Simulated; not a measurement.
# CaTiO3 (I4/mcm): how G0W0 depends on its starting point, part 2 of 2

One-shot GW is not self-consistent; how far does the start matter for CaTiO3 (I4/mcm)?

G0W0 on several functionals, plane waves, PAW. Known limits of the many-body steps: not at the basis limit.

So far. Step 2 (G0W0 on LDA): The gap on the mesh goes from 1.86 eV to 3.59 eV, a correction of +1.74 eV. Between the two edge states, bare exchange in place of the xc potential would open the gap by 12.62 eV, and correlation takes back 10.88 eV.

In doubt: masses and optical values from hybrid runs of this build are listed as unsure (steps 3, 4), which bears on the screening that GW takes from such a start.

**3. G0W0 on HSE06**

One-shot GW remembers its start. Another functional's orbitals and levels show by how much.

This step: G0W0 on HSE06, plane waves, PAW.

input.yaml reads:

```yaml
crystal:
  lattice:
    - [-2.7492, 2.7492, 3.8914]
    - [2.7492, -2.7492, 3.8914]
    - [2.7492, 2.7492, -3.8914]
  atoms:
    - { symbol: Ca, position: [0.75, 0.25, 0.5] }
    - { symbol: Ca, position: [0.25, 0.75, 0.5] }
    - { symbol: Ti, position: [0.0, 0.0, 0.0] }
    - { symbol: Ti, position: [0.5, 0.5, 0.0] }
    - { symbol: O, position: [0.25, 0.25, 0.0] }
    - { symbol: O, position: [0.75, 0.75, 0.0] }
    - { symbol: O, position: [0.7284, 0.2284, 0.9568] }
    - { symbol: O, position: [0.2284, 0.2716, 0.5] }
    - { symbol: O, position: [0.2716, 0.7716, 0.0432] }
    - { symbol: O, position: [0.7716, 0.7284, 0.5] }
kpoints:
  mp_grid: { grid: [4, 4, 4] }
hamiltonian:
  xc: hse06
  pseudopotentials: { kind: paw, source: dft }
scf:
  occupations: { method: fixed }
gw:
  n_empty_bands: 699
  ecut_chi: 190.0
  qp_bands: [v3, c3]
  qp_kpoints: band_edges
  screening: { model: contour_deformation }
```

The run is started by

```bash
$ dft run input.yaml --threads 4 --pin off --max-ram 138240MiB --backend cuda --events-out ev --progress --plain --runs-dir out --devices 1 --max-vram 26GiB
```

Numbers of over 12 decimals in the logs are rounded to 6 here.

Output:

```text
GPUs: using 1 of 1 available (devices: 1).
[...]
davidson cushion auto → on  (no smearing: the cushion is to keep the highest requested band from converging to the state above it; pin scf.eigensolver.cushion to override)
[...]
GPU FFT provider: cuFFT
GPU libraries: cuBLAS 13.8.2, cuFFT 12.4.0, cuSOLVER 12.3.4
Crystal: 10 atoms, lattice volume = 117.646 Å³
Basis set: ecut = 930 eV, 7631 PW (Γ)
Bands: 50, of which v1, the nominal top of the filled ones, is band 40 counted from 1 (39 counted from 0)
Symmetry: 16 space group operations
[...]
k-points: 13 of 64
[...]
GPU buffer pool allocated for 262144 grid points (all kernels)
[...]
SCF iter   1: F=—  HF=-12057.846312 eV  |F-HF|=—  |Δ(HF+E_count)|=         —  Δρ=9.23e-2  dr2=1.39e1  ethr=1.00e-1  ⟨swp⟩=6.6  Hψ=2200  notcnv=0
[...]
SCF iter   8: F=-12053.963389 eV  HF=-12053.963453 eV  |F-HF|=6.44e-5  |Δ(HF+E_count)|=   1.54e-5  Δρ=2.25e-4  dr2=7.30e-5  ethr=5.20e-7  ⟨swp⟩=4.7  Hψ=1840  notcnv=0  defer=1
SCF 1 stopped early in 8 iterations: F = -12053.963389 eV  dr2 = 7.30e-5
[...]
GPU FFT provider: cuFFT
GPU libraries: cuBLAS 13.8.2, cuFFT 12.4.0, cuSOLVER 12.3.4
[...]
GPU buffer pool allocated for 262144 grid points (all kernels)
[...]
Frozen-core exchange: fock
[...]
Internal energy: -12053.741553 eV  (E = F + TS)
E sigma→0 (E₀):  -12053.741553 eV
Fermi energy:    7.965301 eV
[...]
--- Band table (eV; the first three rows and the last of 13) ---
  k-point 0: bands = [... 36 lower, 7.5090, 7.8335, 7.9653, 7.9653, 11.3730, 11.3730, 11.3866, 13.5918, ... 1 higher]
  k-point 1: bands = [... 36 lower, 7.2554, 7.2806, 7.2923, 7.9460, 11.4510, 12.4519, 12.4760, 13.5677, ... 1 higher]
  k-point 2: bands = [... 36 lower, 6.1462, 7.1822, 7.2010, 7.9108, 11.5371, 13.3451, 13.3873, 13.4024, ... 1 higher]
  k-point 12: bands = [... 36 lower, 6.0280, 7.2355, 7.2355, 7.8386, 11.5665, 13.3382, 13.3382, 13.5561, ... 1 higher]
  guard bands above this table: 5 of the run's 50 bands. The solve was not asked for them (output.publish_guard_bands: true or output.eigenvalues: true publishes all)
[...]
0    38      7.8335   -25.8005     3.9726   -21.8400  0.7589     7.8456     7.8456  root
     0    39      7.9653   -26.0044     3.9586   -22.0667  0.7594     7.9862     7.9862  root
     0    40      7.9653   -26.0044     3.9586   -22.0667  0.7594     7.9862     7.9862  root
     0    41     11.3730   -12.0775    -6.1503   -18.7499  0.7772    11.8982    11.8950  root
     0    42     11.3730   -12.0775    -6.1503   -18.7499  0.7772    11.8982    11.8950  root
     0    43     11.3866   -12.0408    -6.1919   -18.7551  0.7769    11.9122    11.9090  root
     1    38      7.2806   -26.1361     3.8510   -22.2811  0.7650     7.2765     7.2765  root
     1    39      7.2923   -26.0953     3.8350   -22.2555  0.7651     7.2874     7.2874  root
[...]
12    40      7.8386   -25.8745     3.9940   -21.8939  0.7586     7.8521     7.8521  root
    12    41     11.5665   -12.3892    -6.4023   -19.3086  0.7707    12.0871    12.0837  root
    12    42     13.3382   -14.2027    -6.6821   -21.4029  0.7396    13.8606    13.8562  root
    12    43     13.3382   -14.2027    -6.6821   -21.4029  0.7396    13.8606    13.8562  root
[key lines of the parts left out:]
Free energy (F): -12053.741553 eV
```

It took 3.1 min on 1 × NVIDIA H100 80GB HBM3 (shared by 3 runs) with 4 threads of AMD EPYC 7R13 (Zen 3), shared host; peak memory 4.3 GiB; 5.7 min of CPU time.

This step gave:

```
bands summed                                 : 739
RPA ε∞ on this mesh (eigenvalues)            : 4.356, 4.356, 4.378
plane waves in the screening matrix          : 725
q-points in the mesh                         : 64
G0W0 gap on the mesh                         : 3.909 eV
k of the valence top                         : 0, 0, 0
k of the conduction bottom                   : 0, 0, 0
starting gap on the mesh                     : 3.408 eV
Z at the valence top                         : 0.7594
Z at the conduction bottom                   : 0.7772
least direct G0W0 gap on the computed points : 3.909 eV
```

Against the run with 4×4×4 mesh, 699 empty bands, screening to 190 eV, hard PAW files on LDA, the gap moves by +0.32 eV, while the start moved by +1.55 eV.

**4. G0W0 on PBE0**

This step: G0W0 on PBE0, plane waves, PAW.

Changes to input.yaml since step 3:

```diff
@@ -19,3 +19,3 @@
 hamiltonian:
-  xc: hse06
+  xc: pbe0
   pseudopotentials: { kind: paw, source: dft }
```

Output:

```text
GPUs: using 1 of 1 available (devices: 1).
[...]
GPU FFT provider: cuFFT
GPU libraries: cuBLAS 13.8.2, cuFFT 12.4.0, cuSOLVER 12.3.4
Crystal: 10 atoms, lattice volume = 117.646 Å³
Basis set: ecut = 930 eV, 7631 PW (Γ)
Bands: 50, of which v1, the nominal top of the filled ones, is band 40 counted from 1 (39 counted from 0)
Symmetry: 16 space group operations
[...]
k-points: 13 of 64
[...]
1    38      6.8984   -26.1478     3.7142   -22.6729  0.7787     7.1371     7.1377  root
     1    39      6.9104   -26.1071     3.6987   -22.6469  0.7787     7.1484     7.1490  root
[...]
12    40      7.4388   -25.8802     3.8468   -22.3048  0.7726     7.7095     7.7103  root
    12    41     11.9201   -12.3737    -6.2473   -18.9197  0.7840    12.2197    12.2188  root
    12    42     13.7208   -14.1902    -6.5018   -20.9925  0.7559    14.0225    14.0213  root
    12    43     13.7208   -14.1902    -6.5018   -20.9925  0.7559    14.0225    14.0213  root
[key lines of the parts left out:]
Free energy (F): -12055.250578 eV
Fermi energy:    7.570809 eV
```

Wall time 3.2 min (1 × NVIDIA H100 80GB HBM3 (shared by 3 runs) with 4 threads); peak memory 4.3 GiB.

Numbers from this step:

- bands summed: 739
- RPA ε∞ on this mesh (eigenvalues): 4.048, 4.048, 4.067
- plane waves in the screening matrix: 725
- G0W0 gap on the mesh: 4.177 eV
- k of the valence top: 0, 0, 0
- k of the conduction bottom: 0, 0, 0
- starting gap on the mesh: 4.153 eV
- least direct G0W0 gap on the computed points: 4.177 eV

Against the run with 4×4×4 mesh, 699 empty bands, screening to 190 eV, hard PAW files on HSE06, the gap moves by +0.27 eV, while the start moved by +0.75 eV.

**5. The starts together**

All on the 4×4×4 mesh with 699 empty bands and screening to 190 eV. Times are wall times on 1 × NVIDIA H100 80GB HBM3 (shared by 3 runs) with 4 threads of AMD EPYC 7R13 (Zen 3), shared host, good to a factor of about two.

| start | starting gap (eV) | shift (eV) | G0W0 gap (eV) | RPA ε∞ (harmonic mean) | Z (valence, conduction) | time |
| --- | --- | --- | --- | --- | --- | --- |
| LDA | 1.86 | +1.74 | 3.59 | 6.41 | 0.71, 0.74 | 70 s |
| HSE06 | 3.41 | +0.50 | 3.91 | 4.36 | 0.76, 0.78 | 3.1 min |
| PBE0 | 4.15 | +0.02 | 4.18 | 4.05 | 0.77, 0.79 | 3.2 min |

The parts of the quasiparticle energy at the two band edges (eV; QP = start + Σx + Σc − Vxc):

| run | edge | start | Σx | Σc | Vxc | Z | QP |
| --- | --- | --- | --- | --- | --- | --- | --- |
| LDA | valence top | 8.55 | -25.73 | 4.24 | -21.08 | 0.71 | 8.14 |
| LDA | conduction bottom | 10.41 | -12.74 | -6.64 | -20.71 | 0.74 | 11.73 |
| HSE06 | valence top | 7.97 | -26.00 | 3.96 | -22.07 | 0.76 | 7.99 |
| HSE06 | conduction bottom | 11.37 | -12.08 | -6.15 | -18.75 | 0.78 | 11.89 |
| PBE0 | valence top | 7.57 | -26.01 | 3.82 | -22.47 | 0.77 | 7.85 |
| PBE0 | conduction bottom | 11.72 | -12.06 | -6.00 | -18.36 | 0.79 | 12.02 |

For a hybrid start, Vxc holds its share of exact exchange.

**6. Summary of results**

| Quantity | Value |
| --- | --- |
| G0W0@LDA | 3.59 eV (start 1.86 eV) |
| G0W0@HSE06 | 3.91 eV (start 3.41 eV) |
| G0W0@PBE0 | 4.18 eV (start 4.15 eV) |
| known limits | not at the basis limit |

**Reading.** The starting gaps span 2.30 eV and the G0W0 gaps 0.59 eV. Between LDA and PBE0, 0.59 eV of the 2.30 eV survives, 25 %. PBE0 screens less than LDA (ε∞ 4.05 against 6.41). Of the 0.59 eV by which its G0W0 gap is higher, the correlation part gives +1.06 eV, and exchange with the one-particle terms, which follow the orbitals, −0.47 eV. The smallest correction, +0.02 eV, is on PBE0, the start nearest to reproducing itself. Bands and cutoff are finite, so the gap is not at the basis limit. The miss can reach some tenths of an eV and take either sign; the mesh is an error of its own.

[Paths, hosts, dates, memory and timing lines, banners, echoed tables and standing remarks are left out of the program output.]

[Logs are printed without paths, hosts, clocks, repeated set-up lines and the standing remarks that a program may print on its own settings, such as how far it seeks lower states.]

[Runs of the session that timed out or met a known fault of the program may be left out.]

[Cells called generated may have been cut or substituted from an entry of the Crystallography Open Database or the Materials Project.]

[Hosts, paths, dates, database ids (printed as entryN), source tags and the programs' standing remarks are cut or masked in the printed files.]
